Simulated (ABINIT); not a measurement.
# Quasiparticle gap of MoS2 (P6_3/mmc) in ABINIT, part 3 of 3

How does a plane-wave GW calculation on MoS2 (P6_3/mmc) run from the first input to the gap?

ABINIT 10.8.3; PBE and many-body steps on it, plane waves. Known limits of the many-body steps: not at the basis limit; no spin-orbit coupling; coarse k mesh.

So far. Step 3 (Bands along the symmetry lines): The gap is 0.889 eV, as in the run before at this level. Step 4 (Empty states on the mesh, 3×3×1 mesh, 685 bands): On this mesh the gap is 1.052 eV. The earlier step found 0.889 eV, so this mesh misses an edge.

The database entry behind the starting cell differs from later determinations by our own check (about 0.3 % long), so it need not match the best structure at ambient conditions.

**5. Screening, 3×3×1 mesh, 623 bands, screening to 375.5 eV**

The RPA dielectric matrix is built and inverted for each q.

This step: RPA screening on PBE, plane waves, norm-conserving pseudopotentials.

run.abi

```
acell 3*1.0 Angstrom
rprim 
  3.169000000004 -0.000000000001 0.000000000000
  -1.584500000001 2.744434504597 0.000000000000
  0.000000000000 0.000000000000 12.324000000000
ntypat 2
znucl 42 16
natom 6
typat 1 1 2 2 2 2
xred 
  0.333333333333 0.666666666667 0.250000000000
  0.666666666667 0.333333333333 0.750000000000
  0.333333333333 0.666666666667 0.623000000000
  0.666666666667 0.333333333333 0.123000000000
  0.333333333333 0.666666666667 0.877000000000
  0.666666666667 0.333333333333 0.377000000000
pp_dirpath "pseudos"
pseudos "Mo.upf, S.upf"
ecut 36
ngkpt 3 3 1
nshiftk 1
shiftk 0 0 0
kptopt 1
chksymbreak 0
istwfk *1
occopt 1
irdwfk 1
optdriver 3
nband 623
ecuteps 13.8
inclvkb 2
awtr 1
symchi 1
indata_prefix "in"
outdata_prefix "out"
tmpdata_prefix "tmp"
```

The run is started by

```bash
> OMP_NUM_THREADS=1 mpirun -n 4 abinit run.abi > log
```

Numbers of over 12 decimals in the logs are rounded to 6 here.

The program printed:

```text
.Version 10.8.3 of ABINIT. v10.8.2 released Aug 2026.

 Symmetries : space group P6_3/m m c (#194); Bravais hP (primitive hexag.)
[... echo of the input left out ...]
== DATASET  1 ==================================================================
-   mpi_nproc: 4, omp_nthreads: 1 (-1 if OMP is not activated)

--- !DatasetInfo
iteration_state: {dtset: 1, }
dimensions: {natom: 6, nkpt: 3, mband: 623, nsppol: 1, nspinor: 1, nspden: 1, mpw: 7476, }
cutoff_energies: {ecut:  36.0, pawecutdg:  -1.0, }
electrons: {nelect:   5.20000000E+01, charge:   0.00000000E+00, occopt:   1.00000000E+00, tsmear:   1.00000000E-02, }

 SCREENING: Calculation of the susceptibility and dielectric matrices

 Based on a program developped by R.W. Godby, V. Olevano, G. Onida, and L. Reining.
 Incorporated in ABINIT by V. Olevano, G.-M. Rignanese, and M. Torrent.
.Using double precision arithmetic ; gwpc =  8

[... cell and pseudopotentials left out ...]
--------------------------------------------------------------------------------

 ==== K-mesh for the wavefunctions ====
 Number of points in the irreducible wedge :     3
[... list of points left out ...]
 Together with 24 symmetry operations and time-reversal symmetry
 yields     9 points in the full Brillouin Zone.

 ==== Q-mesh for the screening function ====
 Number of points in the irreducible wedge :     3
[... list of points left out ...]
 Together with 24 symmetry operations and time-reversal symmetry
 yields     9 points in the full Brillouin Zone.

 setmesh: FFT mesh size selected  =    24x   24x  108
          total number of points  =        62208

 vcoul_init : cutoff-mode = AUXILIARY_FUNCTION
 q-points for optical limit:   1
     1)      0.000010    0.000020    0.000030

- screening: taking advantage of time-reversal symmetry
- Maximum band index for partially occupied states nbvw = 26
- Remaining bands to be divided among processors   nbcw = 597
- Number of bands treated by each node ~149

 Number of electrons calculated from density =   52.0000; Expected =   52.0000
 average of density, n =  0.071892
 r_s =    1.4919
 omega_plasma =   25.8640 [eV]

 calculating chi0 at frequencies [eV] :
  1    0.000000E+00    0.000000E+00
  2    0.000000E+00    2.586399E+01

--------------------------------------------------------------------------------
  q-point number  1        q = ( 0.000000, 0.000000, 0.000000) [r.l.u.]
--------------------------------------------------------------------------------
[... chi0 elements left out ...]
 For q-point:  0.000010 0.000020 0.000030
  dielectric constant =  17.0637
  dielectric constant without local fields =  19.5493

  Average fulfillment of the sum rule on Im[epsilon] for q-point    1 :     91.43  [%]
[... wings left out ...]
  q-point number  2        q = ( 0.333333, 0.000000, 0.000000) [r.l.u.]
--------------------------------------------------------------------------------
[... chi0 elements left out ...]
  Average fulfillment of the sum rule on Im[epsilon] for q-point    2 :     90.79  [%]

 [... 1 further q-points ...]
```

Run time: 6.9 min. Hardware: 4 MPI ranks of Arm Neoverse V2, shared host; peak memory 3.1 GiB; 28 min of CPU time.

This step gave:

```
ε∞ with local fields, on this mesh, along the program's q direction : 17.06
the same without local fields                                       : 19.55
plasma frequency                                                    : 25.86 eV
plane waves in the screening matrix                                 : 1707
```

Local fields lower ε∞ by 13 %. On a Γ-centred mesh this coarse the value itself is usually too large, while a short band sum pulls it down.

**6. Self-energy, 3×3×1 mesh, 623 bands, screening to 375.5 eV**

The self-energy is evaluated for the states that the input lists, and the levels follow from it, in one-shot runs by the linearised quasiparticle equation.

This step: G0W0 on PBE, plane waves, norm-conserving pseudopotentials.

run.abi: that of step 5 with these lines changed.

```diff
@@ -27,8 +27,17 @@
 irdwfk 1
-optdriver 3
+optdriver 4
 nband 623
+gwcalctyp 0
+ecutsigx 36
+symsigma 1
+nkptgw 2
+kptgw 
+  0.0000000000 0.0000000000 0.0000000000
+  0.3333333333 0.3333333333 0.0000000000
+bdgw 
+  25 28
+  25 28
 ecuteps 13.8
-inclvkb 2
-awtr 1
-symchi 1
+irdscr 1
+ppmodel 1
 indata_prefix "in"
```

The program printed:

```text
.Version 10.8.3 of ABINIT. v10.8.2 released Aug 2026.

 Symmetries : space group P6_3/m m c (#194); Bravais hP (primitive hexag.)
[... echo of the input left out ...]
== DATASET  1 ==================================================================
-   mpi_nproc: 4, omp_nthreads: 1 (-1 if OMP is not activated)

--- !DatasetInfo
iteration_state: {dtset: 1, }
dimensions: {natom: 6, nkpt: 3, mband: 623, nsppol: 1, nspinor: 1, nspden: 1, mpw: 7476, }
cutoff_energies: {ecut:  36.0, pawecutdg:  -1.0, }
electrons: {nelect:   5.20000000E+01, charge:   0.00000000E+00, occopt:   1.00000000E+00, tsmear:   1.00000000E-02, }

 SIGMA: Calculation of the GW corrections

 Based on a program developped by R.W. Godby, V. Olevano, G. Onida, and L. Reining.
 Incorporated in ABINIT by V. Olevano, G.-M. Rignanese, and M. Torrent.
.Using double precision arithmetic ; gwpc =  8

[... cell and pseudopotentials left out ...]
--------------------------------------------------------------------------------

 ==== K-mesh for the wavefunctions ====
 Number of points in the irreducible wedge :     3
[... list of points left out ...]
 Together with 24 symmetry operations and time-reversal symmetry
 yields     9 points in the full Brillouin Zone.

 ==== Q-mesh for screening function ====
 Number of points in the irreducible wedge :     3
[... list of points left out ...]
 Together with 24 symmetry operations and time-reversal symmetry
 yields     9 points in the full Brillouin Zone.

 vcoul_init : cutoff-mode = AUXILIARY_FUNCTION
 q-points for optical limit:   1
     1)      0.000010    0.000020    0.000030
 setmesh: FFT mesh size selected  =    32x   32x  128
          total number of points  =       131072

 Number of electrons calculated from density =   52.0000; Expected =   52.0000
 average of density, n =  0.071892
 r_s =    1.4919
 omega_plasma =   25.8640 [eV]

 === KS Band Gaps ===
  >>>> For spin  1
   Minimum direct gap =   1.6539 [eV], located at k-point      :   0.3333  0.3333  0.0000
   Fundamental gap    =   1.0518 [eV], Top of valence bands at :   0.0000  0.0000  0.0000
                                       Bottom of conduction at :   0.3333  0.3333  0.0000
 SIGMA fundamental parameters:
 PLASMON POLE MODEL  1
 number of plane-waves for SigmaX                 7437
 number of plane-waves for SigmaC and W           1707
 number of plane-waves for wavefunctions          7437
 number of bands                                   623
 number of independent spin polarizations            1
 number of spinorial components                      1
 number of k-points in IBZ                           3
 number of q-points in IBZ                           3
 number of symmetry operations                      24
 number of k-points in BZ                            9
 number of q-points in BZ                            9
 number of frequencies for dSigma/dE                 9
 frequency step for dSigma/dE [eV]                0.25
 number of omega for Sigma on real axis              0
 max omega for Sigma on real axis  [eV]           0.00
 zcut for avoiding poles [eV]                     0.10

 EPSILON^-1 parameters (SCR file):
 dimension of the eps^-1 matrix on file           1707
 dimension of the eps^-1 matrix used              1707
 number of plane-waves for wavefunctions          7437
 number of bands                                   623
 number of q-points in IBZ                           3
 number of frequencies                               2
 number of real frequencies                          1
 number of imag frequencies                          1

 matrix elements of self-energy operator (all in [eV])

 Perturbative Calculation

--- !SelfEnergy_ee
iteration_state: {dtset: 1, }
kpoint     : [   0.000,    0.000,    0.000, ]
spin       : 1
KS_gap     :    2.100
QP_gap     :    2.579
Delta_QP_KS:    0.479
data: !SigmaeeData |
     Band     E0 <VxcDFT>   SigX SigC(E0)      Z dSigC/dE  Sig(E)    E-E0       E
       25   7.290 -15.395 -16.765   0.892   0.769  -0.301 -15.763  -0.367   6.923
       26   8.434 -16.370 -17.413   0.582   0.765  -0.307 -16.723  -0.353   8.082
       27  10.534 -15.683 -10.950  -4.569   0.770  -0.298 -15.556   0.126  10.660
       28  10.534 -15.683 -10.950  -4.569   0.770  -0.298 -15.556   0.126  10.660

--- !SelfEnergy_ee
iteration_state: {dtset: 1, }
kpoint     : [   0.333,    0.333,    0.000, ]
spin       : 1
KS_gap     :    1.654
QP_gap     :    2.245
Delta_QP_KS:    0.591
data: !SigmaeeData |
     Band     E0 <VxcDFT>   SigX SigC(E0)      Z dSigC/dE  Sig(E)    E-E0       E
       25   7.670 -16.196 -17.477   0.860   0.767  -0.303 -16.520  -0.323   7.347
       26   7.832 -16.549 -17.783   0.829   0.766  -0.305 -16.860  -0.311   7.522
       27   9.486 -17.601 -12.714  -4.520   0.762  -0.312 -17.321   0.280   9.766
       28   9.486 -17.601 -12.714  -4.520   0.762  -0.312 -17.321   0.280   9.766

== END DATASET(S) ==============================================================
================================================================================

 -outvars: echo values of variables after computation  --------
           etotal      0.0000000000E+00
            nband         623
             nkpt           3
          spgroup         194
 [... the other variables as echoed above ...]

 Calculation completed.
```

The job ended after 7.9 min (4 MPI ranks; peak memory 4.8 GiB).

This step gave:

| Property | Result |
| --- | --- |
| G0W0 gap on the points computed | 1.684 eV |
| starting gap on the mesh | 1.052 eV |
| k of the valence top | 0, 0, 0 |
| k of the conduction bottom | 0.3333, 0.3333, 0 |
| Z at the valence top | 0.765 |
| Z at the conduction bottom | 0.762 |
| least direct G0W0 gap on the computed points | 2.244 eV |

The gap on the mesh goes from 1.05 eV to 1.68 eV, a correction of +0.63 eV. The start differs from the 0.89 eV found before because the two sample other k points.

Limits: finite bands, cutoff and mesh; no spin-orbit coupling; coarse k mesh. v1 is the top filled band, c1 the lowest empty one. The levels before and after the correction (eV, zero at the valence-band top of each column):

```csv
,conduction bottom,valence top
Kohn-Sham,1.05,0.00
G0W0,1.68,0.00
```

```csv
,level,energy (eV)
Kohn-Sham,Γ v2,-1.145
Kohn-Sham,Γ v1,0.000
Kohn-Sham,Γ c1-c2,2.100
Kohn-Sham,(0.333 0.333 0) v2,-0.764
Kohn-Sham,(0.333 0.333 0) v1,-0.602
Kohn-Sham,(0.333 0.333 0) c1-c2,1.052
G0W0,Γ v2,-1.159
G0W0,Γ v1,0.000
G0W0,Γ c1-c2,2.578
G0W0,(0.333 0.333 0) v2,-0.735
G0W0,(0.333 0.333 0) v1,-0.560
G0W0,(0.333 0.333 0) c1-c2,1.684
```

**7. Where the time went**

Times are wall times on the hardware named with each run, good to a factor of about two.

```csv
step,time,share,memory (GiB)
ground state,45 s,3 %,0.44
bands along the symmetry lines,88 s,6 %,0.63
empty states on the mesh,7.4 min,30 %,0.65
screening,6.9 min,28 %,3.1
self-energy,7.9 min,32 %,4.8
```

**8. Summary of results**

```json
{
 "PBE gap": "0.89 eV, indirect",
 "G0W0 gap on the mesh": "1.68 eV",
 "G0W0 gap over the zone (rigid shift)": "1.52 eV",
 "GW settings": "3×3×1 mesh, 623 bands, screening to 375.5 eV, Godby-Needs plasmon pole",
 "known limits": "not at the basis limit; no spin-orbit coupling; coarse k mesh"
}
```

What this shows: G0W0 moves the gap on the mesh from 1.05 eV to 1.68 eV (+0.63 eV), with Z of 0.77 and 0.76 at the edges. The mesh misses the band edges by 0.16 eV in all; a rigid shift gives 1.52 eV for the zone. Local fields lower the RPA ε∞ on this mesh from 19.55 to 17.06; a Γ-centred mesh this coarse tends to raise both, most where the direct gap is narrow, while a short band sum lowers them. Only 2 of the mesh's irreducible points were corrected, so a valley elsewhere could overtake. Bands and cutoff are finite, so the gap is not at the basis limit. The miss can reach some tenths of an eV and take either sign; the mesh is an error of its own. In the G0W0 run levels were corrected at 2 k points alone, so a gap called «on the mesh» is the least over those, and an edge elsewhere would be missed. A denser mesh or path gives a starting gap of 0.89 eV: the GW mesh misses a band edge, so its gaps are not the fundamental one. The 3×3×1 mesh is coarse for this cell, which bears on the long-range parts of exchange and screening. The many-body steps are scalar-relativistic: spin-orbit coupling is not in them.

[Paths, hosts, dates, memory and timing lines, banners, echoed tables and standing remarks are left out of the program output.]

[Logs are printed without paths, hosts, clocks, repeated set-up lines and the standing remarks that a program may print on its own settings, such as how far it seeks lower states.]

[Runs of the session that timed out or met a known fault of the program may be left out.]

[Hosts, paths, dates, database ids (printed as entryN), source tags and the programs' standing remarks are cut or masked in the printed files.]

[G0W0 gaps are taken among the corrected bands and points alone; a level outside them can change the order at an edge.]

[Where the unnamed code stands beside ABINIT at settings called matched, ABINIT's density can come from a denser mesh and the files from another edition; pairs whose starting gaps differed by over 0.03 eV were left out, so agreement reads better than it is.]
